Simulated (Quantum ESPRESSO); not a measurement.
# BaO (Fm-3m): phonons by level of theory

How much do the vibrations of BaO (Fm-3m) move from one level of theory to another?

Method: DFT LDA, scalar-relativistic, plane waves, PseudoDojo norm-conserving pseudopotentials, in Quantum ESPRESSO 7.5.

The database entry behind the starting cell differs from later determinations by our own check (about 0.7 % short), so it need not match the best structure at ambient conditions.

## 1. Set-up

It takes space group Fm-3m (No. 225, cubic). The conventional cell has a = 5.500 Å, b = 5.500 Å, c = 5.500 Å, α = 90.00°, β = 90.00°, γ = 90.00°. Ba has 6 O at 2.75 Å nearest. Nearest to O lie 6 Ba at 2.75 Å. Farther neighbours and most contacts between anions are not listed.

## 2. A first look

A cheap run with smearing and empty bands tells whether the crystal has a gap, which decides between fixed occupations and smearing later on.

probe.in

```
&control
   calculation = 'scf'
   prefix = 'x'
   outdir = './tmp'
   pseudo_dir = './pseudo'
   tprnfor = .true.
   tstress = .true.
   verbosity = 'high'
/
&system
   ibrav = 2
   celldm(1) = 10.39349369
   nat = 2
   ntyp = 2
   ecutwfc = 84.0
   occupations = 'smearing'
   smearing = 'gaussian'
   degauss = 0.01
/
&electrons
   conv_thr = 1.0d-07
   mixing_beta = 0.7
   electron_maxstep = 100
/
ATOMIC_SPECIES
 Ba    137.3270  Ba.upf
 O      15.9990  O.upf
ATOMIC_POSITIONS crystal
 Ba     0.000000000   0.000000000   0.000000000
 O      0.500000000   0.500000000   0.500000000
K_POINTS automatic
 6 6 6 0 0 0
```

Run with:

```console
> OMP_NUM_THREADS=1 mpirun -n 4 pw.x -nk 4 -in probe.in > probe.out
```

The log of the run:

```text
[banners, grids, parts of the stress and lines that vanish by symmetry left out]
Program PWSCF v.7.5
     bravais-lattice index     =            2
     lattice parameter (alat)  =      10.3935  a.u.
[...]
kinetic-energy cutoff     =      84.0000  Ry
     charge density cutoff     =     336.0000  Ry
     scf convergence threshold =      1.0E-07
[...]
Exchange-correlation= SLA  PW   NOGX NOGC
                           (   1   4   0   0   0   0   0)
[...]
48 Sym. Ops., with inversion, found
[...]
(     0          1          0      )
                  (     0          0          1      )
[...]
(  0.0000000  1.0000000  0.0000000 )
                  (  0.0000000  0.0000000  1.0000000 )
[...]
(     1          0         -1      )
                  (     0          0         -1      )
[...]
(  0.0000000 -1.0000000  0.0000000 )
[...]
(     0          1         -1      )
                  (     0          1          0      )
[...]
( -1.0000000  0.0000000  0.0000000 )
                  (  0.0000000  1.0000000  0.0000000 )
[...]
number of k points=    16  Gaussian smearing, width (Ry)=  0.0100
[...]
End of self-consistent calculation
[...]
the Fermi energy is     9.4584 ev
!    total energy              =     -89.57492054 Ry
[...]
convergence has been achieved in  10 iterations
[...]
atom    1 type  1   force =     0.00000000    0.00000000   -0.00000000
     atom    2 type  2   force =     0.00000000   -0.00000000    0.00000000
[...]
Total force =     0.000000     Total SCF correction =     0.000000
[...]
total   stress  (Ry/bohr**3)                   (kbar)     P=      -21.34
[...]
XML data file, charge density, pseudopotentials, collected wavefunctions

   JOB DONE.
```

It took 4.4 s on 4 MPI ranks of Arm Neoverse V1, shared host.

Numbers from this step:

```yaml
volume_per_atom: 20.80 Å³
pressure: -2.134 GPa
gap_on_the_k_mesh: 1.800 eV
```

A gap of 1.8 eV opens on this mesh, so the crystal is taken as an insulator; the start stands at -2.1 GPa.

## 3. Relaxation

The relaxation runs at a cutoff a fifth above that of the response, since stress converges more slowly with the basis than frequencies do. Forces and stress are brought to rest with tight thresholds.

relax.in

```
&control
   calculation = 'vc-relax'
   prefix = 'x'
   outdir = './tmp'
   pseudo_dir = './pseudo'
   tprnfor = .true.
   tstress = .true.
   forc_conv_thr = 2.0d-05
   etot_conv_thr = 1.0d-07
   nstep = 40
/
&system
   ibrav = 2
   celldm(1) = 10.39349369
   nat = 2
   ntyp = 2
   ecutwfc = 101
   occupations = 'fixed'
   nbnd = 10
/
&electrons
   conv_thr = 1.0d-11
   mixing_beta = 0.7
   electron_maxstep = 100
/
&ions
/
&cell
   press_conv_thr = 0.2
/
ATOMIC_SPECIES
 Ba    137.3270  Ba.upf
 O      15.9990  O.upf
ATOMIC_POSITIONS crystal
 Ba     0.000000000   0.000000000   0.000000000
 O      0.500000000   0.500000000   0.500000000
K_POINTS automatic
 10 10 10 0 0 0
```

Run with:

```console
> OMP_NUM_THREADS=1 mpirun -n 4 pw.x -nk 4 -in relax.in > relax.out
```

The log of the run:

```text
[banners, grids, parts of the stress and lines that vanish by symmetry left out]
[banner, memory and clock lines left out]
Program PWSCF v.7.5

[...]
kinetic-energy cutoff     =     101.0000  Ry
     charge density cutoff     =     404.0000  Ry
     scf convergence threshold =      1.0E-11
[...]
energy convergence thresh.=      1.0E-07
     force convergence thresh. =      2.0E-05
     press convergence thresh. =      2.0E-01
     Exchange-correlation= SLA  PW   NOGX NOGC
                           (   1   4   0   0   0   0   0)
[...]
48 Sym. Ops., with inversion, found
[...]
number of k points=    47
[...]
End of self-consistent calculation
[...]
highest occupied, lowest unoccupied level (ev):     8.5706   10.3717
!    total energy              =     -89.57494617 Ry
[...]
convergence has been achieved in  16 iterations
[...]
atom    1 type  1   force =     0.00000000    0.00000000   -0.00000000
     atom    2 type  2   force =     0.00000000    0.00000000    0.00000000
     Total force =     0.000000     Total SCF correction =     0.000000
[...]
total   stress  (Ry/bohr**3)                   (kbar)     P=      -21.04
[...]
number of bfgs steps    =   0
[...]
CELL_PARAMETERS (alat= 10.39349369)
[...]
ATOMIC_POSITIONS (crystal)
Ba              -0.0000000000       -0.0000000000        0.0000000000
O                0.5000000000        0.5000000000        0.5000000000
[...]
New effective cutoffs (rho, wfc):  406.37  101.72
[...]
End of self-consistent calculation
[...]
highest occupied, lowest unoccupied level (ev):     8.7257   10.4855
!    total energy              =     -89.57529164 Ry
[...]
convergence has been achieved in   7 iterations
[...]
atom    1 type  1   force =     0.00000000    0.00000000    0.00000000
     atom    2 type  2   force =    -0.00000000   -0.00000000   -0.00000000
     Total force =     0.000000     Total SCF correction =     0.000000
[...]
total   stress  (Ry/bohr**3)                   (kbar)     P=      -12.74
[...]
number of bfgs steps    =   1
[...]
CELL_PARAMETERS (alat= 10.39349369)
[...]
ATOMIC_POSITIONS (crystal)
Ba              -0.0000000000        0.0000000000        0.0000000000
O                0.5000000000        0.5000000000        0.5000000000
[...]
New effective cutoffs (rho, wfc):  410.78  102.83
[...]
End of self-consistent calculation
[...]
highest occupied, lowest unoccupied level (ev):     8.9637   10.6588
!    total energy              =     -89.57547899 Ry
[...]
convergence has been achieved in   8 iterations
[...]
atom    1 type  1   force =    -0.00000000   -0.00000000   -0.00000000
     atom    2 type  2   force =     0.00000000    0.00000000    0.00000000
     Total force =     0.000000     Total SCF correction =     0.000000
[...]
total   stress  (Ry/bohr**3)                   (kbar)     P=        0.59
[...]
number of bfgs steps    =   2
[...]
CELL_PARAMETERS (alat= 10.39349369)
[...]
ATOMIC_POSITIONS (crystal)
[...]
New effective cutoffs (rho, wfc):  410.58  102.78
[...]
End of self-consistent calculation
[...]
highest occupied, lowest unoccupied level (ev):     8.9532   10.6511
!    total energy              =     -89.57547937 Ry
[...]
convergence has been achieved in   7 iterations
[...]
atom    1 type  1   force =    -0.00000000   -0.00000000   -0.00000000
     atom    2 type  2   force =    -0.00000000   -0.00000000    0.00000000
     Total force =     0.000000     Total SCF correction =     0.000000
[...]
total   stress  (Ry/bohr**3)                   (kbar)     P=       -0.02
[...]
number of bfgs steps    =   3
[...]
small trust_radius: resetting bfgs history
[...]
CELL_PARAMETERS (alat= 10.39349369)
[...]
ATOMIC_POSITIONS (crystal)
[...]
New effective cutoffs (rho, wfc):  410.59  102.78
[...]
End of self-consistent calculation
[...]
highest occupied, lowest unoccupied level (ev):     8.9533   10.6512
!    total energy              =     -89.57547937 Ry
[...]
convergence has been achieved in   3 iterations
[...]
atom    1 type  1   force =     0.00000000    0.00000000   -0.00000000
     atom    2 type  2   force =    -0.00000000   -0.00000000   -0.00000000
     Total force =     0.000000     Total SCF correction =     0.000000
[...]
total   stress  (Ry/bohr**3)                   (kbar)     P=       -0.01
[...]
bfgs converged in   5 scf cycles and   4 bfgs steps
[...]
End of BFGS Geometry Optimization
     Final enthalpy           =     -89.5754793655 Ry
     File ./tmp/x.bfgs deleted, as requested
[...]
CELL_PARAMETERS (alat= 10.39349369)
[...]
ATOMIC_POSITIONS (crystal)
Ba               0.0000000000       -0.0000000000        0.0000000000
O                0.5000000000        0.5000000000        0.5000000000
[...]
Final scf calculation at the relaxed structure.
[...]
kinetic-energy cutoff     =     101.0000  Ry
     charge density cutoff     =     404.0000  Ry
     scf convergence threshold =      1.0E-13
[...]
press convergence thresh. =      2.0E-01
     Exchange-correlation= SLA  PW   NOGX NOGC
                           (   1   4   0   0   0   0   0)
[...]
48 Sym. Ops., with inversion, found
[...]
number of k points=    47
[...]
c_bands:  1 eigenvalues not converged
     c_bands:  1 eigenvalues not converged
     c_bands:  1 eigenvalues not converged
[...]
End of self-consistent calculation
[...]
highest occupied, lowest unoccupied level (ev):     8.9533   10.6512
!    total energy              =     -89.57547853 Ry
[...]
convergence has been achieved in  16 iterations
[...]
atom    1 type  1   force =     0.00000000    0.00000000    0.00000000
     atom    2 type  2   force =     0.00000000    0.00000000    0.00000000
     Total force =     0.000000     Total SCF correction =     0.000000
[...]
total   stress  (Ry/bohr**3)                   (kbar)     P=       -0.01
[...]
XML data file, charge density, pseudopotentials, collected wavefunctions
```

Run time: 65 s. Hardware: 4 MPI ranks; 4.3 min of CPU time.

Relaxation path:

```
step  energy less that of the first step (eV)  largest force (eV/Å)  pressure (GPa)  volume (Å³)
   1                                   0.0000                0.0000           -2.10        41.59
   2                                  -0.0047                0.0000           -1.27        41.15
   3                                  -0.0072                0.0000            0.06        40.49
   4                                  -0.0073                0.0000            0.00        40.52
   5                                  -0.0073                0.0000            0.00        40.52
   6                                  -0.0072                0.0000            0.00        40.52
```

```csv
"conventional cell, symmetrised",before,after,change
a (Å),5.500,5.452,-0.9 %
b (Å),5.500,5.452,-0.9 %
c (Å),5.500,5.452,-0.9 %
volume (Å³/atom),20.80,20.26,-2.6 %
```

The relaxed structure:

```
CELL_PARAMETERS angstrom
-2.72605 0.00000 2.72605
0.00000 2.72605 2.72605
-2.72605 2.72605 0.00000
ATOMIC_POSITIONS crystal
Ba 0.00000 0.00000 0.00000
O 0.50000 0.50000 0.50000
```

The last row of the table of steps is pw.x's closing run on a basis chosen anew for the final cell, so its energy can jump.

Numbers from this step:

```
volume per atom   : 20.26 Å³
pressure          : -0.001 GPa
gap on the k-mesh : 1.698 eV
```

The volume changes by -2.6 % from the cell with which this run began.

## 4. Self-consistent run for the response

The response is built on this ground state, so it is converged far tighter than an energy would need. With a gap, occupations are fixed, which also allows the response to an electric field.

scf.in

```
&control
   calculation = 'scf'
   prefix = 'x'
   outdir = './tmp'
   pseudo_dir = './pseudo'
   tprnfor = .true.
   tstress = .true.
/
&system
   ibrav = 2
   celldm(1) = 10.30297571
   nat = 2
   ntyp = 2
   ecutwfc = 84.0
   occupations = 'fixed'
   nbnd = 10
/
&electrons
   conv_thr = 1.0d-12
   mixing_beta = 0.7
   electron_maxstep = 100
/
ATOMIC_SPECIES
 Ba    137.3270  Ba.upf
 O      15.9990  O.upf
ATOMIC_POSITIONS crystal
 Ba     0.000000000   0.000000000   0.000000000
 O      0.500000000   0.500000000   0.500000000
K_POINTS automatic
 12 12 12 0 0 0
```

Run with:

```console
> OMP_NUM_THREADS=1 mpirun -n 4 pw.x -nk 4 -in scf.in > scf.out
```

The log of the run:

```text
[banners, grids, parts of the stress and lines that vanish by symmetry left out]
[banner, memory and clock lines left out]
Program PWSCF v.7.5

[...]
kinetic-energy cutoff     =      84.0000  Ry
     charge density cutoff     =     336.0000  Ry
     scf convergence threshold =      1.0E-12
[...]
Exchange-correlation= SLA  PW   NOGX NOGC
                           (   1   4   0   0   0   0   0)
[...]
48 Sym. Ops., with inversion, found
[...]
number of k points=    72
[...]
End of self-consistent calculation
[...]
highest occupied, lowest unoccupied level (ev):     8.9533   10.6512
!    total energy              =     -89.57546168 Ry
[...]
convergence has been achieved in  16 iterations
[...]
atom    1 type  1   force =     0.00000000    0.00000000    0.00000000
     atom    2 type  2   force =     0.00000000    0.00000000    0.00000000
     Total force =     0.000000     Total SCF correction =     0.000000
[...]
total   stress  (Ry/bohr**3)                   (kbar)     P=       -0.18
[...]
XML data file, charge density, pseudopotentials, collected wavefunctions
```

Wall time 21 s (4 MPI ranks).

Numbers from this step:

| Quantity | Value |
| --- | --- |
| pressure | -0.018 GPa |

The cell stands at -0.018 GPa, close enough for phonons.

[end of part 1 of 6]

[Host names and launcher messages were left out of these logs when they were recorded.]

[Logs are printed without paths, hosts, clocks, repeated set-up lines and the standing remarks that a program may print on its own settings, such as how far it seeks lower states.]

[Hosts, paths, dates, database ids (printed as entryN), source tags and the programs' standing remarks are cut or masked in the printed files.]
